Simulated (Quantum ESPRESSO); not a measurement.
# BAs (F-43m): thermal conductivity from displaced supercells

Wanted: κ(T) of BAs with its sensitivity to mesh, solver and scattering.

What experiment has found for this phase:
- thermal conductivity 1160 W/m/K near room temperature (given in “Boron isotope effect on the thermal conductivity of boron arsenide single crystals”, 2019, arxiv:1910.02152)
- thermal conductivity 1000 W/m/K near room temperature (given in “Thermal expansion coefficient and lattice anharmonicity of cubic boron arsenide”, 2019, arxiv:1903.01668)

Method: DFT LDA, scalar-relativistic, plane waves, GBRV ultrasoft pseudopotentials, in Quantum ESPRESSO 7.5.

**1. Starting point**

The structure is cubic, space group F-43m (No. 216). The conventional cell has a = 4.777 Å, b = 4.777 Å, c = 4.777 Å, α = 90.00°, β = 90.00°, γ = 90.00°. Nearest to B lie 4 As at 2.07 Å. Nearest to As lie 4 B at 2.07 Å. Farther neighbours are not listed.

Structure file:

```cif
data_structure
_symmetry_space_group_name_H-M 'F-43m'
_symmetry_Int_Tables_number 216
_cell_length_a 4.7770
_cell_length_b 4.7770
_cell_length_c 4.7770
_cell_angle_alpha 90.000
_cell_angle_beta 90.000
_cell_angle_gamma 90.000
_cell_volume 109.01
loop_
_atom_site_label
_atom_site_type_symbol
_atom_site_symmetry_multiplicity
_atom_site_Wyckoff_symbol
_atom_site_fract_x
_atom_site_fract_y
_atom_site_fract_z
_atom_site_occupancy
B1 B 4 a 0.00000 0.00000 0.00000 1
As1 As 4 d 0.25000 0.25000 0.75000 1
```

**2. A first coarse run**

Before spending time, one coarse run tells the gap and the pressure of the starting cell.

probe.in

```
 &control
    calculation='scf',
    prefix='x',
    outdir='./tmp',
    pseudo_dir='./pseudo',
    tprnfor=.true.,
    tstress=.true.,
    verbosity='high',
 /
 &system
    ibrav=0,
    nat=2,
    ntyp=2,
    ecutwfc=40.0,
    ecutrho=240.0,
    occupations='smearing',
    smearing='gaussian',
    degauss=0.01,
 /
 &electrons
    conv_thr=1.0d-07,
    mixing_beta=0.7,
    electron_maxstep=100,
 /
ATOMIC_SPECIES
 B      10.8100  B.upf
 As     74.9216  As.upf
CELL_PARAMETERS angstrom
     0.000000000    2.388500000    2.388500000
     2.388500000    0.000000000    2.388500000
     2.388500000    2.388500000    0.000000000
ATOMIC_POSITIONS crystal
 B      0.000000000   0.000000000   0.000000000
 As     0.250000000   0.250000000   0.250000000
K_POINTS automatic
 6 6 6 0 0 0
```

Run with:

```console
$ OMP_NUM_THREADS=1 mpirun -n 8 pw.x -nk 8 -in probe.in > probe.out
```

The log of the run:

```text
Program PWSCF v.7.5

     This program is part of the open-source Quantum ESPRESSO suite
     for quantum simulation of materials; please cite
         "P. Giannozzi et al., J. Phys.:Condens. Matter 21 395502 (2009);
         "P. Giannozzi et al., J. Phys.:Condens. Matter 29 465901 (2017);
         "P. Giannozzi et al., J. Chem. Phys. 152 154105 (2020);
     in publications or presentations arising from this work. More details at

     Message from routine setup:
     using ibrav=0 with symmetry is DISCOURAGED, use correct ibrav instead

     G-vector sticks info
     --------------------
     sticks:   dense  smooth     PW     G-vecs:    dense   smooth      PW
     Sum         673     439    151                11575     6231    1139

     Using Slab Decomposition

     bravais-lattice index     =            0
     lattice parameter (alat)  =       6.3832  a.u.
     unit-cell volume          =     183.9087 (a.u.)^3
     number of atoms/cell      =            2
     number of atomic types    =            2
     number of electrons       =         8.00
     number of Kohn-Sham states=            8
     kinetic-energy cutoff     =      40.0000  Ry
     charge density cutoff     =     240.0000  Ry
     scf convergence threshold =      1.0E-07
     mixing beta               =       0.7000
     number of iterations used =            8  plain     mixing
     Exchange-correlation= SLA  PZ   NOGX NOGC
                           (   1   1   0   0   0   0   0)

     celldm(1)=   6.383210  celldm(2)=   0.000000  celldm(3)=   0.000000
     celldm(4)=   0.000000  celldm(5)=   0.000000  celldm(6)=   0.000000

     crystal axes: (cart. coord. in units of alat)
               a(1) = (   0.000000   0.707107   0.707107 )
               a(2) = (   0.707107   0.000000   0.707107 )
               a(3) = (   0.707107   0.707107   0.000000 )

     reciprocal axes: (cart. coord. in units 2 pi/alat)
               b(1) = ( -0.707107  0.707107  0.707107 )
               b(2) = (  0.707107 -0.707107  0.707107 )
               b(3) = (  0.707107  0.707107 -0.707107 )

     PseudoPot. # 1 for B  read from file:
     ./pseudo/B.upf
     Pseudo is Ultrasoft + core correction, Zval =  3.0
     Using radial grid of  781 points,  4 beta functions with:
                l(1) =   0
                l(2) =   0
                l(3) =   1
                l(4) =   1
     Q(r) pseudized with  8 coefficients,  rinner =    1.100   1.100   1.100

     PseudoPot. # 2 for As read from file:
     ./pseudo/As.upf
     Pseudo is Ultrasoft + core correction, Zval =  5.0
     Using radial grid of  875 points,  6 beta functions with:
                l(1) =   0
                l(2) =   0
                l(3) =   1
                l(4) =   1
                l(5) =   2
                l(6) =   2
     Q(r) pseudized with  8 coefficients,  rinner =    1.300   1.300   1.300
                                                       1.300   1.300

     atomic species   valence    mass     pseudopotential
     B                 3.00    10.81000     B ( 1.00)
     As                5.00    74.92160     As( 1.00)

     24 Sym. Ops. (no inversion) found

                                    s                        frac. trans.

      isym =  1     identity

 cryst.   s( 1) = (     1          0          0      )
                  (     0          1          0      )
                  (     0          0          1      )

 cart.    s( 1) = (  1.0000000 -0.0000000  0.0000000 )
                  ( -0.0000000  1.0000000  0.0000000 )
                  ( -0.0000000  0.0000000  1.0000000 )

      isym =  2     180 deg rotation - cart. axis [0,0,1]

 cryst.   s( 2) = (     0          1         -1      )
                  (     1          0         -1      )
                  (     0          0         -1      )

 cart.    s( 2) = ( -1.0000000  0.0000000  0.0000000 )
                  (  0.0000000 -1.0000000  0.0000000 )
                  (  0.0000000 -0.0000000  1.0000000 )

      isym =  3     180 deg rotation - cart. axis [0,1,0]

 cryst.   s( 3) = (     0         -1          1      )
                  (     0         -1          0      )
                  (     1         -1          0      )

 cart.    s( 3) = ( -1.0000000 -0.0000000 -0.0000000 )
                  (  0.0000000  1.0000000 -0.0000000 )
                  (  0.0000000  0.0000000 -1.0000000 )

      isym =  4     180 deg rotation - cart. axis [1,0,0]

 cryst.   s( 4) = (    -1          0          0      )
                  (    -1          0          1      )
                  (    -1          1          0      )

 cart.    s( 4) = (  1.0000000  0.0000000 -0.0000000 )
                  ( -0.0000000 -1.0000000 -0.0000000 )
                  ( -0.0000000 -0.0000000 -1.0000000 )

      isym =  5     120 deg rotation - cart. axis [-1,-1,-1]

 cryst.   s( 5) = (     0          0          1      )
[...]
cart.    s( 5) = (  0.0000000  1.0000000 -0.0000000 )
[...]
isym =  6     120 deg rotation - cart. axis [-1,1,1]

 cryst.   s( 6) = (     1         -1          0      )
[...]
cart.    s( 6) = ( -0.0000000 -1.0000000 -0.0000000 )
[...]
isym =  7     120 deg rotation - cart. axis [1,1,-1]

 cryst.   s( 7) = (    -1          1          0      )
[...]
cart.    s( 7) = ( -0.0000000  1.0000000  0.0000000 )
[...]
isym =  8     120 deg rotation - cart. axis [1,-1,1]

 cryst.   s( 8) = (     0          0         -1      )
[...]
cart.    s( 8) = (  0.0000000 -1.0000000  0.0000000 )
[...]
isym =  9     120 deg rotation - cart. axis [1,1,1]

 cryst.   s( 9) = (     0          1          0      )
[...]
cart.    s( 9) = ( -0.0000000  0.0000000  1.0000000 )
[...]
isym = 10     120 deg rotation - cart. axis [-1,1,-1]

 cryst.   s(10) = (    -1          0          1      )
[...]
cart.    s(10) = (  0.0000000 -0.0000000  1.0000000 )
[...]
isym = 11     120 deg rotation - cart. axis [1,-1,-1]

 cryst.   s(11) = (     1          0         -1      )
[...]
cart.    s(11) = (  0.0000000  0.0000000 -1.0000000 )
[...]
isym = 12     120 deg rotation - cart. axis [-1,-1,1]

 cryst.   s(12) = (     0         -1          0      )
[...]
cart.    s(12) = ( -0.0000000 -0.0000000 -1.0000000 )
[...]
isym = 13     inv. 180 deg rotation - cart. axis [1,1,0]

[...]
occupation numbers
     1.0000   1.0000   1.0000   1.0000   0.0000   0.0000   0.0000   0.0000

          k = 0.1179 0.1179-0.1179 (   791 PWs)   bands (ev):

    -6.5724   5.4212   7.6945   7.6945  11.6594  12.5258  12.5258  15.0525

     occupation numbers
     1.0000   1.0000   1.0000   1.0000   0.0000   0.0000   0.0000   0.0000

          k = 0.2357 0.2357-0.2357 (   769 PWs)   bands (ev):

    -5.3137   1.6470   6.8658   6.8658  11.2337  13.1855  13.1855  17.0193

     occupation numbers
     1.0000   1.0000   1.0000   1.0000   0.0000   0.0000   0.0000   0.0000

          k =-0.3536-0.3536 0.3536 (   778 PWs)   bands (ev):

    -4.1745  -0.3859   6.5630   6.5630  11.0660  13.1331  13.1331  17.1794

     occupation numbers
     1.0000   1.0000   1.0000   1.0000   0.0000   0.0000   0.0000   0.0000

          k = 0.2357 0.0000-0.0000 (   793 PWs)   bands (ev):

    -6.4205   6.1084   6.6630   6.6630  10.5796  13.9982  13.9982  14.0366

     occupation numbers
     1.0000   1.0000   1.0000   1.0000   0.0000   0.0000   0.0000   0.0000

          k = 0.3536 0.1179-0.1179 (   795 PWs)   bands (ev):

    -5.4151   2.9176   5.7498   5.8624  11.0644  13.6731  14.7914  15.0904

     occupation numbers
     1.0000   1.0000   1.0000   1.0000   0.0000   0.0000   0.0000   0.0000

          k =-0.2357-0.4714 0.4714 (   792 PWs)   bands (ev):

    -4.0083   0.2004   4.7249   5.7912  11.3735  13.9157  14.7317  16.6228

     occupation numbers
     1.0000   1.0000   1.0000   1.0000   0.0000   0.0000   0.0000   0.0000

          k =-0.1179-0.3536 0.3536 (   792 PWs)   bands (ev):

    -4.4444   0.9249   4.3293   6.4488  11.8768  13.9991  14.0528  16.9777

     occupation numbers
     1.0000   1.0000   1.0000   1.0000   0.0000   0.0000   0.0000   0.0000

          k = 0.0000-0.2357 0.2357 (   791 PWs)   bands (ev):

[...]
occupation numbers
[...]
k = 0.4714 0.0000-0.0000 (   797 PWs)   bands (ev):

[...]
occupation numbers
[...]
k =-0.1179-0.5893 0.5893 (   779 PWs)   bands (ev):

[...]
occupation numbers
[...]
k =-0.0000-0.4714 0.4714 (   792 PWs)   bands (ev):

[...]
occupation numbers
[...]
k =-0.7071 0.0000 0.0000 (   790 PWs)   bands (ev):

    -2.9015  -0.0530   4.3026   4.3026   9.6985   9.7870  19.6653  19.6653

     occupation numbers
     1.0000   1.0000   1.0000   1.0000   0.0000   0.0000   0.0000   0.0000

          k =-0.2357-0.4714 0.7071 (   781 PWs)   bands (ev):

    -4.2442   1.6676   3.4958   5.1562  12.1151  13.5342  14.2295  17.3924

     occupation numbers
     1.0000   1.0000   1.0000   1.0000   0.0000   0.0000   0.0000   0.0000

          k =-0.1179-0.3536 0.5893 (   780 PWs)   bands (ev):

    -3.2393   0.3989   2.9562   4.5029  12.6588  13.6015  15.8078  17.2480

     occupation numbers
     1.0000   1.0000   1.0000   1.0000   0.0000   0.0000   0.0000   0.0000

          k =-0.7071 0.2357 0.0000 (   772 PWs)   bands (ev):

    -2.7819   0.2835   3.2112   3.3981  12.1344  12.2865  17.0330  17.2041

     occupation numbers
     1.0000   1.0000   1.0000   1.0000   0.0000   0.0000   0.0000   0.0000

     the Fermi energy is     8.9632 ev

!    total energy              =     -46.19060100 Ry
     estimated scf accuracy    <       0.00000002 Ry
     smearing contrib. (-TS)   =      -0.00000000 Ry
     internal energy E=F+TS    =     -46.19060100 Ry

     The total energy is F=E-TS. E is the sum of the following terms:
     one-electron contribution =       6.63207277 Ry
     hartree contribution      =       1.24949174 Ry
     xc contribution           =     -34.13874682 Ry
     ewald contribution        =     -19.93341868 Ry

     convergence has been achieved in   6 iterations

     Forces acting on atoms (cartesian axes, Ry/au):

     atom    1 type  1   force =    -0.00000000   -0.00000000    0.00000000
     atom    2 type  2   force =     0.00000000    0.00000000   -0.00000000
     The non-local contrib.  to forces
     atom    1 type  1   force =     0.00000000    0.00000000    0.00000000
     atom    2 type  2   force =     0.00000000    0.00000000   -0.00000000
     The ionic contribution  to forces
     atom    1 type  1   force =    -0.00000000    0.00000000    0.00000000
     atom    2 type  2   force =    -0.00000000    0.00000000   -0.00000000
     The local contribution  to forces
     atom    1 type  1   force =     0.00000000    0.00000000    0.00000000
     atom    2 type  2   force =     0.00000000    0.00000000    0.00000000
     The core correction contribution to forces
     atom    1 type  1   force =     0.00000000    0.00000000   -0.00000000
     atom    2 type  2   force =     0.00000000    0.00000000    0.00000000
     The Hubbard contrib.    to forces
     atom    1 type  1   force =     0.00000000    0.00000000    0.00000000
     atom    2 type  2   force =     0.00000000    0.00000000    0.00000000
     The SCF correction term to forces
     atom    1 type  1   force =     0.00000000   -0.00000000    0.00000000
     atom    2 type  2   force =     0.00000000   -0.00000000   -0.00000000

     Total force =     0.000000     Total SCF correction =     0.000000

     Computing stress (Cartesian axis) and pressure

          total   stress  (Ry/bohr**3)                   (kbar)     P=      -25.50
  -0.00017333   0.00000000   0.00000000          -25.50        0.00        0.00
   0.00000000  -0.00017333   0.00000000            0.00      -25.50        0.00
   0.00000000   0.00000000  -0.00017333            0.00        0.00      -25.50

     kinetic stress (kbar)   4353.52     -0.00      0.00
                               -0.00   4353.52     -0.00
                                0.00     -0.00   4353.52

     local   stress (kbar)   6863.83     -0.00     -0.00
                               -0.00   6863.83     -0.00
                               -0.00     -0.00   6863.83

     nonloc. stress (kbar)  -4213.38      0.00      0.00
                                0.00  -4213.38     -0.00
                                0.00     -0.00  -4213.38

     hartree stress (kbar)    333.15      0.00      0.00
                                0.00    333.15      0.00
                                0.00      0.00    333.15

     exc-cor stress (kbar)  20853.95      0.00      0.00
                                0.00  20853.95      0.00
                                0.00      0.00  20853.95

     corecor stress (kbar) -22901.77      0.00      0.00
                                0.00 -22901.77      0.00
                                0.00      0.00 -22901.77

     ewald   stress (kbar)  -5314.79      0.00      0.00
                                0.00  -5314.79      0.00
                                0.00      0.00  -5314.79

     hubbard stress (kbar)      0.00      0.00      0.00
                                0.00      0.00      0.00
                                0.00      0.00      0.00

     DFT-D   stress (kbar)      0.00      0.00      0.00
[...]
XDM     stress (kbar)      0.00      0.00      0.00
[...]
dft-nl  stress (kbar)      0.00      0.00      0.00
                                0.00      0.00      0.00
                                0.00      0.00      0.00

     TS-vdW  stress (kbar)      0.00      0.00      0.00
                                0.00      0.00      0.00
                                0.00      0.00      0.00

     MDB     stress (kbar)      0.00      0.00      0.00
                                0.00      0.00      0.00
                                0.00      0.00      0.00

     3D-RISM stress (kbar)      0.00      0.00      0.00
                                0.00      0.00      0.00
                                0.00      0.00      0.00

     Writing all to output data dir ./tmp/x.save/ :
     XML data file, charge density, pseudopotentials, collected wavefunctions

   JOB DONE.
```

Wall time 1.1 s (8 MPI ranks of Arm Neoverse V2, shared host); 7.7 s of CPU time.

A gap read on the k-mesh alone can miss the band edges.

Numbers from this step:

| Quantity | Value |
| --- | --- |
| volume per atom | 13.63 Å³ |
| pressure | -2.55 GPa |
| gap on the k-mesh | 1.222 eV |

The start is under -2.5 GPa at this level and looks like an insulator or semiconductor on this mesh.

[end of part 1 of 5]

[Logs are printed without paths, hosts, clocks, repeated set-up lines and the standing remarks that a program may print on its own settings, such as how far it seeks lower states.]

[Hosts, paths, dates, database ids (printed as entryN), source tags and the programs' standing remarks are cut or masked in the printed files.]

[A step with changed settings may run another functional than the one named; its input shows which.]

[Of the runs on displaced cells, only some may be shown.]
